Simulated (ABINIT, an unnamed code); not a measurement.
# CuCl (R3m): bands and cutoff in G0W0 with ABINIT

Aim: raise bands and screening cutoff together for CuCl (R3m) and follow gap and time.

Calculated with ABINIT 10.8.3; LDA and many-body steps on it, plane waves.

In doubt: a PseudoDojo file used here is known to give poor structures and forces, which bears on pressures, cells, forces and phonons.

## 1. The structure

The structure is trigonal, space group R3m (No. 160). The conventional cell has a = 3.834 Å, b = 3.834 Å, c = 9.206 Å, α = 90.00°, β = 90.00°, γ = 120.00°. Nearest to Cu lie 4 Cl at 2.32 to 2.38 Å. Cl has 4 Cu at 2.32 to 2.38 Å nearest. Farther neighbours and most contacts between anions are not listed.

Coordinates:

```cif
data_structure
_symmetry_space_group_name_H-M 'R3m:H'
_symmetry_Int_Tables_number 160
_cell_length_a 3.8343
_cell_length_b 3.8343
_cell_length_c 9.2057
_cell_angle_alpha 90.000
_cell_angle_beta 90.000
_cell_angle_gamma 120.000
_cell_volume 117.21
loop_
_atom_site_label
_atom_site_type_symbol
_atom_site_symmetry_multiplicity
_atom_site_Wyckoff_symbol
_atom_site_fract_x
_atom_site_fract_y
_atom_site_fract_z
_atom_site_occupancy
Cu1 Cu 3 a 0.33333 0.66667 0.65396 1
Cl1 Cl 3 a 0.33333 0.66667 0.91237 1
```

The cell and positions are those that the Materials Project relaxed with its own functionals (PBE, PBE+U or r2SCAN), kept fixed. This is not the form that CuCl usually takes at ambient conditions.

## 2. Empty states on the mesh, 4×4×4 mesh, 109 bands

This step: ABINIT 10.8.3; DFT, LDA, plane waves, norm-conserving pseudopotentials.

The sums over transitions need many empty states on a uniform mesh; this step solves for them.

File run.abi:

```
acell 3*1.0 Angstrom
rprim 
  1.917158992637 1.106872260478 3.068559507900
  -1.917158992637 1.106872260478 3.068559507900
  -0.000000000000 -2.213744520957 3.068559507900
ntypat 2
znucl 29 17
natom 2
typat 1 2
xred 
  0.987294000000 0.987294000000 0.987294000000
  0.245706000000 0.245706000000 0.245706000000
pp_dirpath "pseudos"
pseudos "Cu.upf, Cl.upf"
ecut 38
ngkpt 4 4 4
nshiftk 1
shiftk 0 0 0
kptopt 1
chksymbreak 0
irdden 1
istwfk *1
nband 109
prtvol 0
optdriver 6
gwr_task "HDIAGO"
paral_kgb 0
occopt 1
indata_prefix "in"
outdata_prefix "out"
tmpdata_prefix "tmp"
```

The run is started by

```
> OMP_NUM_THREADS=1 mpirun -n 4 abinit run.abi > log
```

The log of the run:

```text
.Version 10.8.3 of ABINIT. v10.8.2 released Aug 2026.

 Symmetries : space group R3 m (#160); Bravais hR (rhombohedral)
[... echo of the input left out ...]
== DATASET  1 ==================================================================
-   mpi_nproc: 4, omp_nthreads: 1 (-1 if OMP is not activated)

--- !DatasetInfo
iteration_state: {dtset: 1, }
dimensions: {natom: 2, nkpt: 13, mband: 109, nsppol: 1, nspinor: 1, nspden: 1, mpw: 2970, }
cutoff_energies: {ecut:  38.0, pawecutdg:  -1.0, }
[...]
Direct band gap semiconductor
 Fundamental gap:     0.395 (eV)
   VBM:     4.199 (eV) at k: [ 0.0000E+00,  0.0000E+00,  0.0000E+00]
   CBM:     4.594 (eV) at k: [ 0.0000E+00,  0.0000E+00,  0.0000E+00]
 Direct gap:         0.395 (eV) at k: [ 0.0000E+00,  0.0000E+00,  0.0000E+00]

== END DATASET(S) ==============================================================
================================================================================

 -outvars: echo values of variables after computation  --------
           etotal      0.0000000000E+00
            nband         109
             nkpt          13
          spgroup         160
 [... the other variables as echoed above ...]

 Calculation completed.
```

Wall time 75 s (4 MPI ranks of Arm Neoverse V1, shared host); peak memory 2.1 GiB.

This step gave:

- gap: 0.3953 eV
- k of the valence top: 0, 0, 0
- k of the conduction bottom: 0, 0, 0
- least direct gap: 0.3953 eV
- k points computed: 13
- lowest point of the top converged band, above the valence top: 89.1996 eV

On this mesh the gap is 0.395 eV.

The density comes from a self-consistent run that is not shown.

## 3. Screening, 4×4×4 mesh, 24 bands, screening to 62.6 eV

The RPA dielectric matrix is built and inverted for each q.

This step: RPA screening on LDA, plane waves, norm-conserving pseudopotentials.

Changes to run.abi since step 2:

```diff
@@ -20,10 +20,11 @@
 chksymbreak 0
-irdden 1
 istwfk *1
-nband 109
-prtvol 0
-optdriver 6
-gwr_task "HDIAGO"
-paral_kgb 0
 occopt 1
+irdwfk 1
+optdriver 3
+nband 24
+ecuteps 2.3
+inclvkb 2
+awtr 1
+symchi 1
 indata_prefix "in"
```

The log of the run:

```text
.Version 10.8.3 of ABINIT. v10.8.2 released Aug 2026.

 Symmetries : space group R3 m (#160); Bravais hR (rhombohedral)
[... echo of the input left out ...]
== DATASET  1 ==================================================================
-   mpi_nproc: 4, omp_nthreads: 1 (-1 if OMP is not activated)

--- !DatasetInfo
iteration_state: {dtset: 1, }
dimensions: {natom: 2, nkpt: 13, mband: 24, nsppol: 1, nspinor: 1, nspden: 1, mpw: 2970, }
cutoff_energies: {ecut:  38.0, pawecutdg:  -1.0, }
electrons: {nelect:   2.60000000E+01, charge:   0.00000000E+00, occopt:   1.00000000E+00, tsmear:   1.00000000E-02, }

 SCREENING: Calculation of the susceptibility and dielectric matrices

 Based on a program developped by R.W. Godby, V. Olevano, G. Onida, and L. Reining.
 Incorporated in ABINIT by V. Olevano, G.-M. Rignanese, and M. Torrent.
.Using double precision arithmetic ; gwpc =  8

[... cell and pseudopotentials left out ...]
--------------------------------------------------------------------------------

 ==== K-mesh for the wavefunctions ====
 Number of points in the irreducible wedge :    13
[... list of points left out ...]
 Together with  6 symmetry operations and time-reversal symmetry
 yields    64 points in the full Brillouin Zone.

 ==== Q-mesh for the screening function ====
 Number of points in the irreducible wedge :    13
[... list of points left out ...]
 Together with  6 symmetry operations and time-reversal symmetry
 yields    64 points in the full Brillouin Zone.

 setmesh: FFT mesh size selected  =    25x   25x   25
          total number of points  =        15625

 vcoul_init : cutoff-mode = AUXILIARY_FUNCTION
 q-points for optical limit:   1
     1)      0.000010    0.000020    0.000030

- screening: taking advantage of time-reversal symmetry
- Maximum band index for partially occupied states nbvw = 13
- Remaining bands to be divided among processors   nbcw = 11
- Number of bands treated by each node ~2

 Number of electrons calculated from density =   26.0000; Expected =   26.0000
 average of density, n =  0.098613
 r_s =    1.3427
 omega_plasma =   30.2917 [eV]

 calculating chi0 at frequencies [eV] :
  1    0.000000E+00    0.000000E+00
  2    0.000000E+00    3.029167E+01

--------------------------------------------------------------------------------
  q-point number  1        q = ( 0.000000, 0.000000, 0.000000) [r.l.u.]
--------------------------------------------------------------------------------
[... chi0 elements left out ...]
 For q-point:  0.000010 0.000020 0.000030
  dielectric constant =  23.8192
  dielectric constant without local fields =  24.2339

  Average fulfillment of the sum rule on Im[epsilon] for q-point    1 :     13.13  [%]
[... wings left out ...]
  q-point number  2        q = ( 0.250000, 0.000000, 0.000000) [r.l.u.]
--------------------------------------------------------------------------------
[... chi0 elements left out ...]
  Average fulfillment of the sum rule on Im[epsilon] for q-point    2 :     27.16  [%]

 [... 11 further q-points ...]
```

It took 6 s on 4 MPI ranks; peak memory 0.5 GiB; 24 s of CPU time.

This step gave:

```yaml
eps_infinity_with_local_fields_on_this_mesh_along_the_program_s_q_direction: 23.82
the_same_without_local_fields: 24.23
plasma_frequency: 30.29 eV
plane_waves_in_the_screening_matrix: 57
```

Local fields lower ε∞ by 2 %. On a Γ-centred mesh this coarse the value itself is usually too large, while a short band sum pulls it down.

## 4. 24 bands, 62.6 eV

The self-energy is evaluated for the states that the input lists, and the levels follow from it, in one-shot runs by the linearised quasiparticle equation.

This step: G0W0 on LDA, plane waves, norm-conserving pseudopotentials.

Changes to run.abi since step 3:

```diff
@@ -23,8 +23,15 @@
 irdwfk 1
-optdriver 3
+optdriver 4
 nband 24
+gwcalctyp 0
+ecutsigx 38
+symsigma 1
+nkptgw 1
+kptgw 
+  0.0000000000 0.0000000000 0.0000000000
+bdgw 
+  12 16
 ecuteps 2.3
-inclvkb 2
-awtr 1
-symchi 1
+irdscr 1
+ppmodel 1
 indata_prefix "in"
```

The log of the run:

```text
.Version 10.8.3 of ABINIT. v10.8.2 released Aug 2026.

 Symmetries : space group R3 m (#160); Bravais hR (rhombohedral)
[... echo of the input left out ...]
== DATASET  1 ==================================================================
-   mpi_nproc: 4, omp_nthreads: 1 (-1 if OMP is not activated)

--- !DatasetInfo
iteration_state: {dtset: 1, }
dimensions: {natom: 2, nkpt: 13, mband: 24, nsppol: 1, nspinor: 1, nspden: 1, mpw: 2970, }
cutoff_energies: {ecut:  38.0, pawecutdg:  -1.0, }
electrons: {nelect:   2.60000000E+01, charge:   0.00000000E+00, occopt:   1.00000000E+00, tsmear:   1.00000000E-02, }

 SIGMA: Calculation of the GW corrections

 Based on a program developped by R.W. Godby, V. Olevano, G. Onida, and L. Reining.
 Incorporated in ABINIT by V. Olevano, G.-M. Rignanese, and M. Torrent.
.Using double precision arithmetic ; gwpc =  8

[... cell and pseudopotentials left out ...]
--------------------------------------------------------------------------------

 ==== K-mesh for the wavefunctions ====
 Number of points in the irreducible wedge :    13
[... list of points left out ...]
 Together with  6 symmetry operations and time-reversal symmetry
 yields    64 points in the full Brillouin Zone.

 ==== Q-mesh for screening function ====
 Number of points in the irreducible wedge :    13
[... list of points left out ...]
 Together with  6 symmetry operations and time-reversal symmetry
 yields    64 points in the full Brillouin Zone.

 vcoul_init : cutoff-mode = AUXILIARY_FUNCTION
 q-points for optical limit:   1
     1)      0.000010    0.000020    0.000030
 setmesh: FFT mesh size selected  =    40x   40x   40
          total number of points  =        64000

 Number of electrons calculated from density =   26.0000; Expected =   26.0000
 average of density, n =  0.098613
 r_s =    1.3427
 omega_plasma =   30.2917 [eV]

 === KS Band Gaps ===
  >>>> For spin  1
   Minimum direct gap =   0.3953 [eV], located at k-point      :   0.0000  0.0000  0.0000
   Fundamental gap    =   0.3953 [eV], Top of valence bands at :   0.0000  0.0000  0.0000
                                       Bottom of conduction at :   0.0000  0.0000  0.0000
 SIGMA fundamental parameters:
 PLASMON POLE MODEL  1
 number of plane-waves for SigmaX                 2921
 number of plane-waves for SigmaC and W             57
 number of plane-waves for wavefunctions          2921
 number of bands                                    24
 number of independent spin polarizations            1
 number of spinorial components                      1
 number of k-points in IBZ                          13
 number of q-points in IBZ                          13
 number of symmetry operations                       6
 number of k-points in BZ                           64
 number of q-points in BZ                           64
 number of frequencies for dSigma/dE                 9
 frequency step for dSigma/dE [eV]                0.25
 number of omega for Sigma on real axis              0
 max omega for Sigma on real axis  [eV]           0.00
 zcut for avoiding poles [eV]                     0.10

 EPSILON^-1 parameters (SCR file):
 dimension of the eps^-1 matrix on file             57
 dimension of the eps^-1 matrix used                57
 number of plane-waves for wavefunctions          2921
 number of bands                                    24
 number of q-points in IBZ                          13
 number of frequencies                               2
 number of real frequencies                          1
 number of imag frequencies                          1

 matrix elements of self-energy operator (all in [eV])

 Perturbative Calculation

--- !SelfEnergy_ee
iteration_state: {dtset: 1, }
kpoint     : [   0.000,    0.000,    0.000, ]
spin       : 1
KS_gap     :    0.395
QP_gap     :    2.054
Delta_QP_KS:    1.659
data: !SigmaeeData |
     Band     E0 <VxcDFT>   SigX SigC(E0)      Z dSigC/dE  Sig(E)    E-E0       E
       12   4.199 -28.327 -35.313   6.313   0.727  -0.376 -28.816  -0.489   3.710
       13   4.199 -28.327 -35.313   6.313   0.727  -0.376 -28.816  -0.489   3.710
       14   4.594 -11.479  -6.850  -3.181   0.808  -0.238 -10.309   1.169   5.763
       15  10.662 -11.649  -6.002  -3.314   0.810  -0.235  -9.760   1.889  12.551
       16  10.662 -11.649  -6.002  -3.314   0.810  -0.235  -9.760   1.889  12.551

== END DATASET(S) ==============================================================
================================================================================

 -outvars: echo values of variables after computation  --------
           etotal      0.0000000000E+00
            nband          24
             nkpt          13
          spgroup         160
 [... the other variables as echoed above ...]

 Calculation completed.
```

Run time: 2.9 s. Hardware: 4 MPI ranks; peak memory 0.15 GiB.

Numbers from this step:

```
G0W0 gap on the points computed              : 2.053 eV
starting gap on the mesh                     : 0.3953 eV
k of the valence top                         : 0, 0, 0
k of the conduction bottom                   : 0, 0, 0
Z at the valence top                         : 0.727
Z at the conduction bottom                   : 0.808
least direct G0W0 gap on the computed points : 2.053 eV
```

The gap on the mesh goes from 0.40 eV to 2.05 eV, a correction of +1.66 eV.

## 5. Screening, 4×4×4 mesh, 49 bands, screening to 114.3 eV

This step: RPA screening on LDA, plane waves, norm-conserving pseudopotentials.

Changes to run.abi since step 4:

```diff
@@ -23,15 +23,8 @@
 irdwfk 1
-optdriver 4
-nband 24
-gwcalctyp 0
-ecutsigx 38
-symsigma 1
-nkptgw 1
-kptgw 
-  0.0000000000 0.0000000000 0.0000000000
-bdgw 
-  12 16
-ecuteps 2.3
-irdscr 1
-ppmodel 1
+optdriver 3
+nband 49
+ecuteps 4.2
+inclvkb 2
+awtr 1
+symchi 1
 indata_prefix "in"
```

The log of the run:

```text
.Version 10.8.3 of ABINIT. v10.8.2 released Aug 2026.

 Symmetries : space group R3 m (#160); Bravais hR (rhombohedral)
[... echo of the input left out ...]
== DATASET  1 ==================================================================
-   mpi_nproc: 4, omp_nthreads: 1 (-1 if OMP is not activated)

--- !DatasetInfo
iteration_state: {dtset: 1, }
dimensions: {natom: 2, nkpt: 13, mband: 49, nsppol: 1, nspinor: 1, nspden: 1, mpw: 2970, }
cutoff_energies: {ecut:  38.0, pawecutdg:  -1.0, }
electrons: {nelect:   2.60000000E+01, charge:   0.00000000E+00, occopt:   1.00000000E+00, tsmear:   1.00000000E-02, }

 SCREENING: Calculation of the susceptibility and dielectric matrices

 Based on a program developped by R.W. Godby, V. Olevano, G. Onida, and L. Reining.
 Incorporated in ABINIT by V. Olevano, G.-M. Rignanese, and M. Torrent.
.Using double precision arithmetic ; gwpc =  8

[... cell and pseudopotentials left out ...]
--------------------------------------------------------------------------------

 ==== K-mesh for the wavefunctions ====
 Number of points in the irreducible wedge :    13
[... list of points left out ...]
 Together with  6 symmetry operations and time-reversal symmetry
 yields    64 points in the full Brillouin Zone.

 ==== Q-mesh for the screening function ====
 Number of points in the irreducible wedge :    13
[... list of points left out ...]
 Together with  6 symmetry operations and time-reversal symmetry
 yields    64 points in the full Brillouin Zone.

 setmesh: FFT mesh size selected  =    27x   27x   27
          total number of points  =        19683

 vcoul_init : cutoff-mode = AUXILIARY_FUNCTION
 q-points for optical limit:   1
     1)      0.000010    0.000020    0.000030

- screening: taking advantage of time-reversal symmetry
- Maximum band index for partially occupied states nbvw = 13
- Remaining bands to be divided among processors   nbcw = 36
- Number of bands treated by each node ~9

 Number of electrons calculated from density =   26.0000; Expected =   26.0000
 average of density, n =  0.098613
 r_s =    1.3427
 omega_plasma =   30.2917 [eV]

 calculating chi0 at frequencies [eV] :
  1    0.000000E+00    0.000000E+00
  2    0.000000E+00    3.029167E+01

--------------------------------------------------------------------------------
  q-point number  1        q = ( 0.000000, 0.000000, 0.000000) [r.l.u.]
--------------------------------------------------------------------------------
[... chi0 elements left out ...]
 For q-point:  0.000010 0.000020 0.000030
  dielectric constant =  23.7879
  dielectric constant without local fields =  24.3307

  Average fulfillment of the sum rule on Im[epsilon] for q-point    1 :     30.26  [%]
[... wings left out ...]
  q-point number  2        q = ( 0.250000, 0.000000, 0.000000) [r.l.u.]
--------------------------------------------------------------------------------
[... chi0 elements left out ...]
  Average fulfillment of the sum rule on Im[epsilon] for q-point    2 :     40.41  [%]

 [... 11 further q-points ...]
```

Run time: 20 s. Hardware: 4 MPI ranks; peak memory 0.68 GiB; 81 s of CPU time.

This step gave:

```
ε∞ with local fields, on this mesh, along the program's q direction : 23.79
the same without local fields                                       : 24.33
plasma frequency                                                    : 30.29 eV
plane waves in the screening matrix                                 : 113
```

(Continued in part 2 of 2.)

[Paths, hosts, dates, memory and timing lines, banners, echoed tables and standing remarks are left out of the program output.]

[Logs are printed without paths, hosts, clocks, repeated set-up lines and the standing remarks that a program may print on its own settings, such as how far it seeks lower states.]

[Runs of the session that timed out or met a known fault of the program may be left out.]

[Hosts, paths, dates, database ids (printed as entryN), source tags and the programs' standing remarks are cut or masked in the printed files.]

[G0W0 gaps are taken among the corrected bands and points alone; a level outside them can change the order at an edge.]

[Where the unnamed code stands beside ABINIT at settings called matched, ABINIT's density can come from a denser mesh and the files from another edition; pairs whose starting gaps differed by over 0.03 eV were left out, so agreement reads better than it is.]
